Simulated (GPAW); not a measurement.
# A GW chain in GPAW: CuI (P6_3mc)

Aim: the G0W0 gap of CuI (P6_3mc) on LDA, step by step.

Program: GPAW 26.7.0. Level of theory: LDA and many-body steps on it, plane waves. Results are calculated unless marked as measured.

**1. Starting point**

The structure is hexagonal, space group P6_3mc (No. 186). The conventional cell has a = 4.310 Å, b = 4.310 Å, c = 7.090 Å, α = 90.00°, β = 90.00°, γ = 120.00°. Cu has 4 I at 2.62 to 2.73 Å nearest. I has 4 Cu at 2.62 to 2.73 Å nearest. Farther neighbours and most contacts between anions are not listed.

Coordinates:

```cif
data_structure
_symmetry_space_group_name_H-M 'P 1'
_symmetry_Int_Tables_number 1
_cell_length_a 4.3100
_cell_length_b 4.3100
_cell_length_c 7.0900
_cell_angle_alpha 90.000
_cell_angle_beta 90.000
_cell_angle_gamma 120.000
_cell_volume 114.06
loop_
_atom_site_label
_atom_site_type_symbol
_atom_site_fract_x
_atom_site_fract_y
_atom_site_fract_z
_atom_site_occupancy
Cu1 Cu 0.33333 0.66667 0.00000 1
Cu2 Cu 0.66667 0.33333 0.50000 1
I3 I 0.33333 0.66667 0.38500 1
I4 I 0.66667 0.33333 0.88500 1
```

The cell and positions come from the Crystallography Open Database and are kept as given unless a step says otherwise. This is not the form that CuI usually takes at ambient conditions. Spin-orbit coupling is left out unless a step names it.

**2. Ground state**

This step: GPAW 26.7.0; DFT, LDA, plane waves, PAW.

The ground-state density comes first.

The input, run.py:

```python
import json
import numpy as np
from gpaw.mpi import world
from ase import Atoms
from gpaw import GPAW, PW, FermiDirac

atoms = Atoms(['Cu', 'Cu', 'I', 'I'],
    cell=[[4.3100000000, 0.0000000000, 0.0000000000],
      [-2.1550000000, 3.7325694903, 0.0000000000],
      [0.0000000000, 0.0000000000, 7.0900000000]],
    scaled_positions=[[0.3333333333, 0.6666666667, 0.0000000000],
      [0.6666666667, 0.3333333333, 0.5000000000],
      [0.3333333333, 0.6666666667, 0.3850000000],
      [0.6666666667, 0.3333333333, 0.8850000000]],
    pbc=(True, True, True))
calc = GPAW(mode=PW(600),
    xc='LDA',
    kpts={'size': (6, 6, 4), 'gamma': True},
    occupations=FermiDirac(0.001),
    nbands=-8,
    convergence={'density': 1e-6, 'bands': -3},
    maxiter=100,
    txt='gs.txt')
atoms.calc = calc
res = {'energy': atoms.get_potential_energy()}
kpts = calc.get_ibz_k_points()
res['kpts'] = kpts
res['eigenvalues'] = [calc.get_eigenvalues(kpt=k) for k in range(len(kpts))]
res['n_electrons'] = calc.get_number_of_electrons()
calc.write('gs.gpw')

if world.rank == 0:
    with open('result.json', 'w') as f:
        json.dump(res, f, default=lambda x: x.tolist())
```

Command:

```
$ mpirun -n 4 gpaw python run.py
```

Numbers of over 12 decimals in the logs are rounded to 6 here.

Output:

```text
__  _  _
 | _ |_)|_||  |
 |__||  | ||/\| - 26.7.0

Input parameters:
  mode=PW(ecut=600.0),
  convergence={'density': 1e-06, 'bands': -3},
  kpts=MonkhorstPack(size=(6, 6, 4), gamma=True),
  maxiter=100,
  nbands=-8,
  occupations=Occupations(name='fermi-dirac', width=0.001, fixmagmom=False),
  xc=XC(name='LDA')
  [... matrices ...]
Diagonalizing LCAO Hamiltonian
Converting LCAO to pw mode

            I

        I   Cu

        Cu

Atoms  # Å, Bohr magnetons
|   | symbol |         x |        y |        z |    initial magnetic moments |
| 0 |     Cu | -0.000000 | 2.488380 | 0.000000 | ( 0.0000,  0.0000,  0.0000) |
| 1 |     Cu |  2.155000 | 1.244190 | 3.545000 | ( 0.0000,  0.0000,  0.0000) |
| 2 |      I | -0.000000 | 2.488380 | 2.729650 | ( 0.0000,  0.0000,  0.0000) |
| 3 |      I |  2.155000 | 1.244190 | 6.274650 | ( 0.0000,  0.0000,  0.0000) |

Unit cell  # Å
| periodic |         x |        y |        z |  lengths |     angles |
|      yes |  4.310000 | 0.000000 | 0.000000 | 4.310000 |  90.000000 |
|      yes | -2.155000 | 3.732569 | 0.000000 | 4.310000 |  90.000000 |
|      yes |  0.000000 | 0.000000 | 7.090000 | 7.090000 | 120.000000 |

Number of symmetries: 6
Symmetry operations  # r_c * U_cc + t_c -> r_c
|   | kind |            matrix            |
| 0 |  σ   |  1, 1, 0,  0,-1, 0,  0, 0, 1 |
| 1 |  E   |  1, 0, 0,  0, 1, 0,  0, 0, 1 |
| 2 |  C3  |  0, 1, 0, -1,-1, 0,  0, 0, 1 |
| 3 |  σ   |  0,-1, 0, -1, 0, 0,  0, 0, 1 |
| 4 |  σ   | -1, 0, 0,  1, 1, 0,  0, 0, 1 |
| 5 |  C3  | -1,-1, 0,  1, 0, 0,  0, 0, 1 |

BZ-sampling:
  Number of BZ points: 144
  Number of IBZ points: 24

  Monkhorst-Pack size: [6, 6, 4]
  Monkhorst-Pack shift: [0.083333, 0.083333, 0.125]

K-points  # in reciprocal-cell coordinates
|     |                                coordinates |     weight |
|   0 | (  0.00000000,   0.00000000,   0.00000000) | 0.00694444 |
|   1 | (  0.00000000,   0.00000000,   0.25000000) | 0.01388889 |
|   2 | (  0.00000000,   0.00000000,   0.50000000) | 0.00694444 |
|   3 | (  0.16666667,   0.00000000,  -0.25000000) | 0.04166667 |
|   4 | (  0.16666667,   0.00000000,   0.00000000) | 0.04166667 |
|   5 | (  0.16666667,   0.00000000,   0.25000000) | 0.04166667 |
|   6 | (  0.16666667,   0.00000000,   0.50000000) | 0.04166667 |
|   7 | (  0.33333333,  -0.16666667,   0.00000000) | 0.04166667 |
|   8 | (  0.33333333,  -0.16666667,   0.25000000) | 0.08333333 |
|   9 | (  0.33333333,  -0.16666667,   0.50000000) | 0.04166667 |
| ... |                                            |            |
|  23 | (  0.50000000,   0.50000000,   0.50000000) | 0.02083333 |

Plane wave coefficients: 3835
Cutoff: 600.0 eV

Spin-components: 1 (collinear spins)
Bands:           26
Projectors:      22
Spin-degeneracy: 2
Datatype:        complex128

  Storage: CPU
  Wave functions: 37_969_152 bytes (9_492_288 per core)
  Projectors: 35_048_448 bytes (8_762_112 per core)
  [... matrices ...]
Parallelization:
  kpt:    4
  domain: 1
  band:   1

Density:
  Valence electrons: 36.0
  Components: 1
  Grid points: [25 25 42]
  Charge: 0.0  # |e|

Potential:
  Grid points: [25 25 42]

species:
  Cu:
    name:    Copper
    Z:       29.0
    valence: 11
    core:    18
    charge:  0.0  # [|e|]
    compensation charges:
      type: gauss
      rc: 0.33  # [Å]
      lmax: 2
    cutoffs:
      filter: 2.06  # [Å]
      core: 2.43  # [Å]
    projectors
    | kind |    occ | energy [eV] | rcut [Å] |
    |   4s |  1.000 |      -4.857 |    1.164 |
    |   4p |  0.000 |      -0.783 |    1.164 |
    |   3d | 10.000 |      -5.324 |    1.058 |
    |    s |        |      22.354 |    1.164 |
    |    p |        |      26.429 |    1.164 |
    |    d |        |      21.887 |    1.058 |

    Using partial waves for Cu as LCAO basis

  I:
    name:    Iodine
    Z:       53.0
    valence: 7
    core:    46
    charge:  0.0  # [|e|]
    compensation charges:
      type: gauss
      rc: 0.37  # [Å]
      lmax: 2
    cutoffs:
      filter: 2.06  # [Å]
      core: 2.90  # [Å]
    projectors
    | kind |    occ | energy [eV] | rcut [Å] |
    |   5s |  2.000 |     -17.626 |    1.164 |
    |   5p |  5.000 |      -7.241 |    1.164 |
    |    s |        |       9.585 |    1.164 |
    |    p |        |      19.970 |    1.164 |
    |    d |        |       0.000 |    1.164 |

    Using partial waves for I as LCAO basis

Reference energy: -476669.164552  # eV

eigensolver:
  PPCG
  Converge bands: -3
  niter=2

density mixing:
  MSR1-Mixer
  Pratt-step length: 0.05
  Maximum mixing coefficient: 0.75
  Old densities: 10
  SVD Regularization: 0.005
  Good broyden scale: 1.0
  Trust region scale: 1.0
  Backstep threshold: 4.0
  History deletion threshold: 6.0
  Fourier metric: weight=20.0, sigma=0.015

occupation numbers:
  Fermi-Dirac:
    width: 0.0010  # eV

poisson solver:
  ecut: 4800.0  # eV

xc functional:
  name: None

Initialization done in: 1.044 s

convergence criteria:
- Maximum integral of absolute [dens]ity change: 1e-06 electrons / valence electron
- Maximum [total energy] change in last 3 cyles: 0.0005 eV / valence electron
- Maximum integral of absolute [eigenst]ate change: 4e-08 eV^2 / valence electron
maximum number of iterations: 100

SCF iterations
|iter     |     time |      energy | eigst |  dens |
|iter:   1|  |  -14.029473 | +0.95 |       |
|iter:   2|  |  -13.830193 | -1.40 | -1.28 |
|iter:   3|  |  -13.572911 | -1.21 | -1.36 |
|iter:   4|  |  -13.559327 | -3.19 | -1.73 |
|iter:   5|  |  -13.549007 | -2.92 | -1.91 |
|iter:   6|  |  -13.548919c| -4.55 | -3.02 |
|iter:   7|  |  -13.548910c| -6.00 | -3.36 |
|iter:   8|  |  -13.548910c| -6.88 | -3.89 |
|iter:   9|  |  -13.548910c| -7.58c| -4.81 |
|iter:  10|  |  -13.548910c| -7.83c| -5.16 |
|iter:  11|  |  -13.548910c| -8.49c| -5.90 |
|iter:  12|  |  -13.548910c| -8.51c| -6.14c|

Converged in 12 steps
SCF loop duration: 9.722 s (0.810 s/step)
Energy contributions relative to reference atoms: (reference = -476669.164552)
  [... matrices ...]
Energy contributions:
  Kinetic:          -5.580740
  Coulomb:           3.050663
  Zero:             -0.050280
  External:          0.000000
  Xc:              -10.968553
  Entropy:          -0.000000
  Spinorbit:         0.000000
  ----------------------------
  Free energy:     -13.548910
  Extrapolated:    -13.548910

dipole moment: (0.000018, 0.000032, -7.772482)  # |e|*Ang

Fermi level: 4.761
Eigenvalues  # (at kpt = [0.000, 0.000, 0.000])
| band index |      eig [eV] | occ [0-2] |
|          0 |       -10.087 |     2.000 |
|        ... |               |           |
|         10 |         2.086 |     2.000 |
|         11 |         2.086 |     2.000 |
|         12 |         2.147 |     2.000 |
|         13 |         3.253 |     2.000 |
|         14 |         3.253 |     2.000 |
|         15 |         3.696 |     2.000 |
|         16 |         3.858 |     2.000 |
|         17 |         3.858 |     2.000 |
|         18 |         4.797 |     0.000 |
|         19 |         5.655 |     0.000 |
|         20 |         8.725 |     0.000 |
|         21 |         8.725 |     0.000 |
|         22 |         8.873 |     0.000 |
|         23 |         9.808 |     0.000 |
|         24 |         9.808 |     0.000 |
|         25 |        11.370 |     0.000 |

Gap: 0.939 eV
Transition (v -> c):
  (s=0, k=0, n=17, [0.00, 0.00, 0.00]) -> (s=0, k=0, n=18, [0.00, 0.00, 0.00])
No difference between direct/indirect transitions
# Writing to gs.gpw (mode='')
  [... matrices ...]
```

Run time: 12 s. Hardware: 4 MPI ranks of Arm Neoverse V1, shared host; peak memory 0.9 GiB.

Numbers from this step:

- total energy: -13.55 eV
- gap: 0.9390 eV
- k of the valence top: 0, 0, 0
- k of the conduction bottom: 0, 0, 0
- least direct gap: 0.9390 eV

The gap is direct, at Γ.

**3. Empty states on the mesh, 3×3×2 mesh, 75 bands**

The sums over transitions need many empty states on a uniform mesh; this step solves for them.

The input, run.py:

```python
import json
import numpy as np
from gpaw.mpi import world
from gpaw import GPAW

calc = GPAW('gs.gpw').fixed_density(kpts={'size': (3, 3, 2), 'gamma': True},
    nbands=87,
    convergence={'bands': 75},
    txt='nscf.txt')
calc.write('full.gpw', mode='all')
res = {}
kpts = calc.get_ibz_k_points()
res['kpts'] = kpts
res['eigenvalues'] = [calc.get_eigenvalues(kpt=k) for k in range(len(kpts))]
res['n_electrons'] = calc.get_number_of_electrons()

if world.rank == 0:
    with open('result.json', 'w') as f:
        json.dump(res, f, default=lambda x: x.tolist())
```

Command:

```
$ mpirun -n 4 gpaw python run.py
```

Output:

```text
Diagonalizing LCAO Hamiltonian
Converting LCAO to pw mode
convergence criteria:
- Maximum integral of absolute [eigenst]ate change: 4e-08 eV^2 / valence electron
maximum number of iterations: 100

SCF iterations
|iter     |     time |      energy | eigst |  dens |
|iter:   1|  |             | +3.85 |       |
|iter:   2|  |             | +2.50 |       |
|iter:   3|  |             | +1.58 |       |
[...]
|iter:  13|  |             | -6.48 |       |
|iter:  14|  |             | -7.08 |       |
|iter:  15|  |             | -7.44c|       |
SCF steps: 15
  __  _  _
 | _ |_)|_||  |
 |__||  | ||/\| - 26.7.0

Input parameters:
  mode=PW(ecut=600.0),
  convergence={'bands': 75},
  gpts=array([25, 25, 42]),
  kpts=MonkhorstPack(size=(3, 3, 2), gamma=True),
  maxiter=100,
  nbands=87,
  occupations=Occupations(name='fermi-dirac', width=0.001, fixmagmom=False),
  parallel={},
  xc=XC(name='LDA')
# Writing to full.gpw (mode='all')
  [... matrices ...]

timing:  # [seconds]
  Total: 0.047  # ━━━━━━━━━━━━━━━━━━━━━━━━━━━━━━━━━━━━━━━━━━━━━━━━━━━━━━━━━━━
```

Run time: 16 s. Hardware: 4 MPI ranks; peak memory 0.87 GiB; 64 s of CPU time.

This step gave:

| Quantity | Value |
| --- | --- |
| gap | 0.9390 eV |
| k of the valence top | 0, 0, 0 |
| k of the conduction bottom | 0, 0, 0 |
| least direct gap | 0.9390 eV |
| k points computed | 6 |
| lowest point of the top converged band, above the valence top | 31.66 eV |

On this mesh the gap is 0.939 eV.

**4. Screening and self-energy, 3×3×2 mesh, 65 bands, screening to 40 eV**

Now the one-shot GW correction: screening in the RPA, then the self-energy of the levels asked for.

This step: G0W0 on LDA, plane waves, PAW.

The input, run.py:

```python
import json
import numpy as np
from gpaw.mpi import world
from gpaw.response.g0w0 import G0W0

gw = G0W0('full.gpw',
    filename='gw',
    kpts=[0],
    bands=(16, 20),
    ecut=40,
    nbands=65,
    integrate_gamma='WS',
    ppa=True)
gw.calculate()
res = {mode: {k: v for k, v in r.items() if k != 'sigma_eskwn'}
       for mode, r in gw.all_results.items()}

if world.rank == 0:
    with open('result.json', 'w') as f:
        json.dump(res, f, default=lambda x: x.tolist())
```

Command:

```
$ mpirun -n 4 gpaw python run.py
```

Output:

```text
Using integrator: PointIntegrator
FrequencyGridDescriptor(from 0.000+0.000j to 0.000+27.211j eV, 2 points)
Nonperiodic BCs:  [False False False]
Using integrator: PointIntegrator
FrequencyGridDescriptor(from 0.000+0.000j to 0.000+27.211j eV, 2 points)
Nonperiodic BCs:  [False False False]
  ___  _ _ _
 |   || | | |
 | | || | | |
 |__ ||_____|
 |___|

BZ k-points: Symmetries present (total): 6

  [... matrices ...]
18 k-points: 3 x 3 x 2 Monkhorst-Pack grid + [0.000000,0.000000,1/4]
6 k-points in the irreducible part of the Brillouin zone
       k-points in crystal coordinates                weights
   0:     0.00000000    0.00000000    0.00000000          1/18
   1:     0.00000000    0.00000000    0.50000000          1/18
   2:     0.33333333    0.00000000    0.00000000          6/18
   3:     0.33333333    0.00000000    0.50000000          6/18
   4:     0.33333333    0.33333333    0.00000000          2/18
   5:     0.33333333    0.33333333    0.50000000          2/18

Distributing spins, k-points and bands (1 x 1 x 4) over 4 processes
Number of blocks: 1

Quasi particle states:
k-points (IBZ indices): [0]
Band range: (16, 20)
  [... matrices ...]
Computational parameters:
Plane wave cut-off: 40 eV
Number of bands: 65
Coulomb cutoff: None
Broadening: 0.1 eV

fxc modes: GW
Kernel: RPA
Using Godby-Needs plasmon-pole approximation:
  Fitting energy: i*E0, E0 = 1.000 Hartree
Summing all q:

Calculating screened Coulomb potential
No Coulomb truncation
FrequencyGridDescriptor(from 0.000+0.000j to 0.000+27.211j eV, 2 points)
Removing empty qpoint cache files...

Calculating chi0 body with:
    Ground state adapter containing:
    Number of spins: 1
    Number of kpoints: 18
    Number of irreducible kpoints: 6
    Number of completely occupied states: 18
    Number of partially occupied states: 18
    Occupied states memory: 7.209778 M / cpu

    Linear response parametrization:
    q_c: [0.0, 0.0, 0.0]
    Number of frequency points: 2
    Planewave cutoff: 40.0
    Number of bands: 65
    Number of planewaves: 67
    Broadening (eta): 1e-06
    comm.size: 4
    kncomm.size: 4
    blockcomm.size: 1

    Memory estimate of potentially large arrays:
        chi0_wGG: 0.136993 M / cpu
Integrating chi0 body.

Symmetries of q_c:
    Direct symmetries (Uq -> q): 6
    Indirect symmetries (TUq -> q): 6
In total 12 allowed symmetries.

  [... matrices ...]
6 groups of equivalent kpoints. 66.666667% reduction.

Integral kind: response function
Integrating chi0 head and wings.

Symmetries of q_c:
    Direct symmetries (Uq -> q): 6
    Indirect symmetries (TUq -> q): 6
In total 12 allowed symmetries.

  [... matrices ...]
6 groups of equivalent kpoints. 66.666667% reduction.

Integral kind: response function wings

Calculating chi0 body with:
    Ground state adapter containing:
    Number of spins: 1
    Number of kpoints: 18
    Number of irreducible kpoints: 6
    Number of completely occupied states: 18
    Number of partially occupied states: 18
    Occupied states memory: 7.209778 M / cpu

[... the further q-points ...]

Results:
f:      Occupation numbers
eps:     KS-eigenvalues [eV]
vxc:     KS vxc [eV]
exx:     Exact exchange [eV]
sigma:   Self-energies [eV]
dsigma:  Self-energy derivatives
Z:       Renormalization factors
qp:      QP-energies [eV]

k-point 0 (0): (0.000, 0.000, 0.000)                GW
band       f     eps     vxc     exx   sigma  dsigma       Z      qp
                                                                   GW
  16   1.000   3.858 -30.112 -35.956   4.876  -0.325   0.754   3.128
  17   1.000   3.858 -30.112 -35.956   4.876  -0.325   0.754   3.128
  18   0.000   4.797 -13.149  -8.337  -3.311  -0.237   0.808   6.010
  19   0.000   5.655 -13.567  -8.827  -3.291  -0.247   0.802   6.817
```

Elapsed: 11 s, on 4 MPI ranks; peak memory 1.2 GiB; 44 s of CPU time.

Numbers from this step:

```
G0W0 gap on the points computed              : 2.882 eV
least direct G0W0 gap on the computed points : 2.882 eV
Z at the valence top                         : 0.7545
Z at the conduction bottom                   : 0.8082
starting gap on the mesh                     : 0.9390 eV
k of the valence top                         : 0, 0, 0
k of the conduction bottom                   : 0, 0, 0
```

The gap on the mesh goes from 0.94 eV to 2.88 eV, a correction of +1.94 eV.

Limits: finite bands, cutoff and mesh; d shell near the gap, gap tends to lie low; no spin-orbit coupling; coarse k mesh. v1 is the top filled band, c1 the lowest empty one. Levels before and after the correction, in eV, zero at the valence-band top of each column:

|  | conduction bottom | valence top |
| --- | --- | --- |
| Kohn-Sham | 0.94 | 0.00 |
| G0W0 | 2.88 | 0.00 |

|  | level | energy (eV) |
| --- | --- | --- |
| Kohn-Sham | Γ v2-v1 | 0.000 |
| Kohn-Sham | Γ c1 | 0.939 |
| Kohn-Sham | Γ c2 | 1.797 |
| G0W0 | Γ v2-v1 | 0.000 |
| G0W0 | Γ c1 | 2.882 |
| G0W0 | Γ c2 | 3.689 |

**5. Where the time went**

Times are wall times on 4 MPI ranks of Arm Neoverse V1, shared host, good to a factor of about two.

| step | time | share | memory (GiB) |
| --- | --- | --- | --- |
| ground state | 12 s | 31 % | 0.9 |
| empty states on the mesh | 16 s | 41 % | 0.87 |
| screening and self-energy | 11 s | 28 % | 1.2 |

**6. Summary of results**

* LDA gap: 0.94 eV, direct
* G0W0 gap on the mesh: 2.88 eV
* GW settings: 3×3×2 mesh, 65 bands, screening to 40 eV, Godby-Needs plasmon pole
* known limits: not at the basis limit; d shell near the gap, gap tends to lie low; no spin-orbit coupling; coarse k mesh

What this shows: G0W0 moves the gap on the mesh from 0.94 eV to 2.88 eV (+1.94 eV), with Z of 0.75 and 0.81 at the edges. Only 1 of the mesh's irreducible points was corrected, so a valley elsewhere could overtake. Bands and cutoff are finite, so the gap is not at the basis limit. The miss can reach some tenths of an eV and take either sign; the mesh is an error of its own. These stock PAW sets were not made for GW; the filled d or f shell of I lies in the frozen core, which bears on start and correction. In the G0W0 run levels were corrected at 1 k point alone, so a gap called «on the mesh» is the least over those, and an edge elsewhere would be missed. The 3×3×2 mesh is coarse for this cell, which bears on the long-range parts of exchange and screening. A d shell, filled or nearly so, lies near the gap. One-shot GW converges very slowly in bands there, not always from below, and on a semilocal start the gap tends to come out low; starts rich in exact exchange can overshoot instead. The many-body steps are scalar-relativistic: spin-orbit coupling is not in them.

[Paths, hosts, dates, memory and timing lines, banners, echoed tables and standing remarks are left out of the program output.]

[Logs are printed without paths, hosts, clocks, repeated set-up lines and the standing remarks that a program may print on its own settings, such as how far it seeks lower states.]

[Runs of the session that timed out or met a known fault of the program may be left out.]

[Hosts, paths, dates, database ids (printed as entryN), source tags and the programs' standing remarks are cut or masked in the printed files.]
